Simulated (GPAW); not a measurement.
# Dielectric function and optical constants of LiH

Wanted: where LiH starts to absorb, how strongly, and its refractive index. The cell comes from an older database entry, whose edges can differ from later determinations, mostly by under a per cent.

Method: DFT, LDA, plane-wave PAW (GPAW data sets), scalar-relativistic, RPA, optical limit, in GPAW 26.7.0.

This is a report of a sequence of runs, with most program output left out.

The database entry behind the starting cell differs from later determinations by our own check (the deuteride, about 0.2 % short), so it need not match the best structure at ambient conditions.

## Step 1: The starting structure

Symmetry: Fm-3m, No. 225, cubic system. Conventional cell: a = 4.074 Å, b = 4.074 Å, c = 4.074 Å, α = 90.00°, β = 90.00°, γ = 90.00°. Nearest to Li lie 6 H at 2.04 Å. Nearest to H lie 6 Li at 2.04 Å. Farther neighbours are not listed.

## Step 2: Ground state

The self-consistent density comes first; it also tells whether there is a gap, which decides the occupations and the need for a Drude term.

This step: DFT, LDA, plane-wave PAW (GPAW data sets), scalar-relativistic, ground state (GPAW 26.7.0).

gs.py

```python
from ase import Atoms
from ase.dft.bandgap import bandgap
from gpaw import GPAW, PW, FermiDirac

atoms = Atoms(['Li', 'H'],
              cell=[[0.000000000000, 2.036750000000, 2.036750000000],
                    [2.036750000000, 0.000000000000, 2.036750000000],
                    [2.036750000000, 2.036750000000, 0.000000000000]],
              scaled_positions=[[0.000000000000, 0.000000000000, 0.000000000000],
                                [0.500000000000, 0.500000000000, 0.500000000000]],
              pbc=[True, True, True])
atoms.calc = GPAW(mode=PW(450), xc='LDA', kpts={'size': (9, 9, 9), 'gamma': True},
                  occupations=FermiDirac(0.05), maxiter=150, txt='gs.txt')
print('energy (eV)', atoms.get_potential_energy())
print('Fermi level (eV)', atoms.calc.get_fermi_level())
print('valence electrons', atoms.calc.get_number_of_electrons())
print('gap (eV)', bandgap(atoms.calc, output=None)[0])
print('direct gap (eV)', bandgap(atoms.calc, direct=True, output=None)[0])
atoms.calc.write('gs.gpw')
```

Command:

```console
> OMP_NUM_THREADS=1 python gs.py
```

Run time: 2 s. Hardware: 1 thread of Arm Neoverse V2, shared host; peak memory 0.11 GiB.

Read-outs, printed or worked out from the files:

```
energy                 : -6.419 eV
Fermi energy           : 0.5393 eV
gap on the k-mesh      : 2.919 eV
direct gap on the mesh : 2.919 eV
electrons              : 2
```

There is a gap, 2.92 eV on this mesh (points off the mesh can give less), so no carriers' term is needed.

## Step 3: Bands for the response

At the fixed density, many empty bands are solved on the mesh of the response, since the spectrum sums over them.

This step: DFT, LDA, plane-wave PAW (GPAW data sets), scalar-relativistic, bands at fixed density (GPAW 26.7.0).

nscf.py

```python
from ase.dft.bandgap import bandgap
from gpaw import GPAW, FermiDirac

calc = GPAW('gs.gpw').fixed_density(kpts={'size': (16, 16, 16), 'gamma': True}, nbands=19, convergence={'bands': 13},
                                    occupations=FermiDirac(0.001), txt='nscf.txt')
print('gap (eV)', bandgap(calc, output=None)[0])
print('direct gap (eV)', bandgap(calc, direct=True, output=None)[0])
print('top band over the Fermi level (eV)', min(calc.get_eigenvalues(kpt=k)[12] for k in range(len(calc.get_ibz_k_points()))) - calc.get_fermi_level())
calc.write('full.gpw', mode='all')
```

Command:

```console
> OMP_NUM_THREADS=1 python nscf.py
```

Run time: 11 s. Hardware: 1 thread; peak memory 0.14 GiB.

Read-outs, printed or worked out from the files:

```
gap on the k-mesh      : 2.626 eV
direct gap on the mesh : 2.626 eV
```

## Step 4: Dielectric function, RPA

Local fields let the induced charge screen the field inside the cell, which as a rule lowers ε, most along directions where the density is uneven.

This step: DFT, LDA, plane-wave PAW (GPAW data sets), scalar-relativistic, RPA, optical limit (GPAW 26.7.0).

df.py

```python
from gpaw.response.df import DielectricFunction

df = DielectricFunction('full.gpw', frequencies={'type': 'nonlinear', 'domega0': 0.03, 'omega2': 8},
                        ecut=80,
                        eta=0.15,
                        nbands=13,
                        txt='df.txt')
for direction in ['x']:
    df.get_dielectric_function(xc='RPA', direction=direction, filename=f'df_{direction}.csv')
```

Command:

```console
> OMP_NUM_THREADS=1 python df.py
```

Wall time 2.3 s (1 thread); peak memory 0.15 GiB.

Read-outs, printed or worked out from the files:

| Item | Value |
| --- | --- |
| electronic dielectric constant ε∞, mean over x, y and z (by symmetry where fewer were run) | 4.306 |
| main peak of Im epsilon, first axis | 7.075 eV |
| centre of weight of the strongest loss peak in the window | 14.98 eV |

Some rows of df_x.csv (energy; Re and Im without local fields; Re and Im with them):

```text
0.000000, 4.743689, -0.000000, 4.305655, -0.000000
0.651243, 4.820030, 0.036540, 4.371139, 0.031348
1.347938, 5.109522, 0.095600, 4.619626, 0.082119
2.095014, 5.914234, 0.284139, 5.312430, 0.245490
2.898142, 6.768912, 2.743095, 6.000793, 2.395958
3.763875, 4.192655, 3.328453, 3.695665, 2.864778
4.699832, 3.579237, 4.261657, 3.288646, 3.501667
5.714917, 3.034129, 4.469243, 2.838112, 3.548546
6.819608, 1.254242, 5.539709, 1.782100, 4.534142
8.026317, -1.053722, 2.564892, -0.703370, 2.498327
9.349861, -0.799893, 1.393495, -0.605848, 1.441636
10.808071, -0.306917, 0.921197, -0.149355, 0.928909
12.422601, -0.227798, 0.726510, -0.041664, 0.851910
14.220012, 0.003787, 0.390362, 0.065007, 0.520363
16.233242, 0.280452, 0.193677, 0.283808, 0.254128
18.503643, 0.452905, 0.111141, 0.445368, 0.140366
21.083856, 0.603477, 0.062378, 0.604447, 0.073208
24.041937, 0.715394, 0.061431, 0.731448, 0.059619
27.467452, 0.764238, 0.041012, 0.779443, 0.059609
```

The Im ε, E ∥ x has structure finer than the step of the table below, so its rows give means over 0.5 eV, whole bins alone (the curve runs from 0 to 29.3 eV). Peaks (eV: height): 3.51: 4.78, 4.07: 3.69, 4.52: 4.02, 6.02: 4.99, 7.10: 5.51, 8.45: 3.70.

Values under the direct gap are tails of Lorentzian lines. The Im ε, E ∥ x by photon energy; means over each step:

| photon energy (eV) | Im ε, E ∥ x |
| --- | --- |
| 0.5 | 0.0237 |
| 1.0 | 0.0534 |
| 1.5 | 0.102 |
| 2.0 | 0.218 |
| 2.5 | 0.955 |
| 3.0 | 2.61 |
| 3.5 | 3.93 |
| 4.0 | 3.21 |
| 4.5 | 3.55 |
| 5.0 | 3.45 |
| 5.5 | 3.71 |
| 6.0 | 4.28 |
| 6.5 | 4.55 |
| 7.0 | 5.06 |
| 7.5 | 4.45 |
| 8.0 | 2.84 |
| 8.5 | 3.18 |
| 9.0 | 1.84 |
| 9.5 | 1.42 |
| 10.0 | 1.39 |
| 10.5 | 1.10 |
| 11.0 | 0.987 |
| 11.5 | 1.07 |
| 12.0 | 1.02 |
| 12.5 | 0.829 |
| 13.0 | 0.690 |
| 13.5 | 0.680 |
| 14.0 | 0.519 |
| 14.5 | 0.447 |
| 15.0 | 0.382 |
| 15.5 | 0.342 |
| 16.0 | 0.273 |
| 16.5 | 0.240 |
| 17.0 | 0.221 |
| 17.5 | 0.218 |
| 18.0 | 0.170 |
| 18.5 | 0.139 |
| 19.0 | 0.138 |
| 19.5 | 0.107 |
| 20.0 | 0.0938 |
| 20.5 | 0.0832 |
| 21.0 | 0.0777 |
| 21.5 | 0.0750 |
| 22.0 | 0.0802 |
| 22.5 | 0.0733 |
| 23.0 | 0.0585 |
| 23.5 | 0.0459 |
| 24.0 | 0.0588 |
| 24.5 | 0.0663 |
| 25.0 | 0.0538 |
| 25.5 | 0.0482 |
| 26.0 | 0.0575 |
| 26.5 | 0.0682 |
| 27.0 | 0.0596 |
| 27.5 | 0.0605 |
| 28.0 | 0.0569 |
| 28.5 | 0.0523 |
| 29.0 | 0.0450 |

The Re ε, E ∥ x by photon energy:

| photon energy (eV) | Re ε, E ∥ x |
| --- | --- |
| 0 | 4.31 |
| 1 | 4.47 |
| 2 | 5.18 |
| 3 | 5.90 |
| 4 | 4.24 |
| 5 | 3.04 |
| 6 | 2.86 |
| 7 | 1.47 |
| 8 | -0.815 |
| 9 | -1.04 |
| 10 | -0.356 |
| 11 | 0.0349 |
| 12 | -0.168 |
| 13 | -0.00997 |
| 14 | 0.0708 |
| 15 | 0.179 |
| 16 | 0.240 |
| 17 | 0.364 |
| 18 | 0.406 |
| 19 | 0.488 |
| 20 | 0.544 |
| 21 | 0.599 |
| 22 | 0.658 |
| 23 | 0.668 |
| 24 | 0.729 |
| 25 | 0.733 |
| 26 | 0.774 |
| 27 | 0.770 |
| 28 | 0.778 |
| 29 | 0.786 |

The refractive index n and extinction k by photon energy:

| photon energy (eV) | n | k |
| --- | --- | --- |
| 0 | 2.08 | 0 |
| 1 | 2.11 | 0.0125 |
| 2 | 2.28 | 0.0453 |
| 3 | 2.48 | 0.513 |
| 4 | 2.20 | 0.770 |
| 5 | 1.93 | 0.824 |
| 6 | 2.07 | 1.19 |
| 7 | 1.87 | 1.43 |
| 8 | 0.967 | 1.32 |
| 9 | 0.746 | 1.26 |
| 10 | 0.733 | 0.945 |
| 11 | 0.699 | 0.674 |
| 12 | 0.656 | 0.773 |
| 13 | 0.567 | 0.575 |
| 14 | 0.546 | 0.477 |
| 15 | 0.552 | 0.355 |
| 16 | 0.545 | 0.240 |
| 17 | 0.628 | 0.175 |
| 18 | 0.650 | 0.131 |
| 19 | 0.706 | 0.106 |
| 20 | 0.740 | 0.0663 |
| 21 | 0.776 | 0.0500 |
| 22 | 0.813 | 0.0501 |
| 23 | 0.818 | 0.0347 |
| 24 | 0.855 | 0.0337 |
| 25 | 0.857 | 0.0320 |
| 26 | 0.880 | 0.0324 |
| 27 | 0.878 | 0.0332 |
| 28 | 0.883 | 0.0317 |
| 29 | 0.887 | 0.0254 |

The reflectivity at normal incidence, E ∥ x has structure finer than the step of the table below, so its rows give means over 1 eV, whole bins alone (the curve runs from 0 to 29.3 eV). Peaks (eV: height): 3.5: 23.5, 7.8: 37.6, 8.7: 41.3, 12.2: 22.3, 13.7: 23.2.

Table of reflectivity at normal incidence, E ∥ x by photon energy; means over each step:

| photon energy (eV) | reflectivity at normal incidence, E ∥ x (%) |
| --- | --- |
| 1 | 12.9 |
| 2 | 15.5 |
| 3 | 20.6 |
| 4 | 18.4 |
| 5 | 18.4 |
| 6 | 20.9 |
| 7 | 27.2 |
| 8 | 30.3 |
| 9 | 35.3 |
| 10 | 26.0 |
| 11 | 19.5 |
| 12 | 19.3 |
| 13 | 18.6 |
| 14 | 18.5 |
| 15 | 14.3 |
| 16 | 10.4 |
| 17 | 6.47 |
| 18 | 5.10 |
| 19 | 3.38 |
| 20 | 2.36 |
| 21 | 1.62 |
| 22 | 1.22 |
| 23 | 1.01 |
| 24 | 0.687 |
| 25 | 0.617 |
| 26 | 0.459 |
| 27 | 0.448 |
| 28 | 0.411 |

Values under the direct gap are tails of Lorentzian lines. The loss function −Im 1/ε at q → 0, E ∥ x by energy loss; read off at these points:

| energy loss (eV) | loss function −Im 1/ε at q → 0, E ∥ x |
| --- | --- |
| 0.0 | 0 |
| 1.0 | 0.00264 |
| 2.0 | 0.00767 |
| 3.0 | 0.0616 |
| 4.0 | 0.115 |
| 5.0 | 0.164 |
| 6.0 | 0.152 |
| 7.0 | 0.174 |
| 8.0 | 0.356 |
| 9.0 | 0.407 |
| 10.0 | 0.677 |
| 11.0 | 1.06 |
| 12.0 | 0.960 |
| 13.0 | 1.53 |
| 14.0 | 1.88 |
| 14.7 | 2.51 |
| 15.0 | 2.11 |
| 15.8 | 2.25 |
| 16.0 | 2.07 |
| 17.0 | 1.22 |
| 18.0 | 0.878 |
| 19.0 | 0.576 |
| 20.0 | 0.321 |
| 21.0 | 0.213 |
| 22.0 | 0.185 |
| 23.0 | 0.126 |
| 24.0 | 0.108 |
| 25.0 | 0.102 |
| 26.0 | 0.0947 |
| 27.0 | 0.0976 |
| 28.0 | 0.0920 |
| 29.0 | 0.0727 |

At chosen wavelengths:

| wavelength (nm) | n | k | R (%) | 1/α |
| --- | --- | --- | --- | --- |
| 1064 | 2.13 | 0.015 | 13.0 | 5.5 µm |
| 532 | 2.40 | 0.090 | 17.1 | 470 nm |
| 450 | 2.57 | 0.402 | 20.3 | 89 nm |
| 405 | 2.48 | 0.522 | 19.9 | 62 nm |
| 365 | 2.47 | 0.787 | 22.0 | 37 nm |
| 308 | 2.20 | 0.802 | 19.1 | 31 nm |
| 248 | 1.93 | 0.825 | 16.7 | 24 nm |

Below the direct gap, k and the depth come from the tails of the Lorentzian lines, not from transitions.

Rows near the edge hang on the gap, which this functional as a rule makes too small, and phonon-assisted absorption is left out.

## Step 5: What came out

| Quantity | Value |
| --- | --- |
| electronic dielectric constant ε∞, mean over x, y and z (by symmetry where fewer were run) (RPA) | 4.31 |
| main peak of Im epsilon, first axis | 7.08 eV |
| centre of weight of the strongest loss peak in the window, first axis | 15.0 eV |

What this shows: At this level (LDA, RPA) LiH has ε∞ = 4.31 and n = 2.10 at 1550 nm, and Im ε peaks at 7.1 eV. On the mesh the gap is 2.63 eV and the least direct gap 2.63 eV. Local fields change the static value along x from 4.74 to 4.31 (-9 %). Distinct maxima of Im ε, read by a parabola through the highest points, lie at 3.53 eV (4.8), 6.02 eV (5.0), 6.51 eV (4.9) and 7.08 eV (5.5). Excitons and phonon-assisted transitions are missing; LDA gaps are as a rule too small, which pulls the onset down and ε∞ up. The sum runs over mesh points, so small or evenly spaced maxima can still be ripples of the mesh. The curves end at 29 eV, about where the summed bands run out.

[Machine, clock and banner lines and Python warnings are left out of the logs.]

[Logs are printed without paths, hosts, clocks, repeated set-up lines and the standing remarks that a program may print on its own settings, such as how far it seeks lower states.]

[Hosts, paths, dates, database ids (printed as entryN), source tags and the programs' standing remarks are cut or masked in the printed files.]
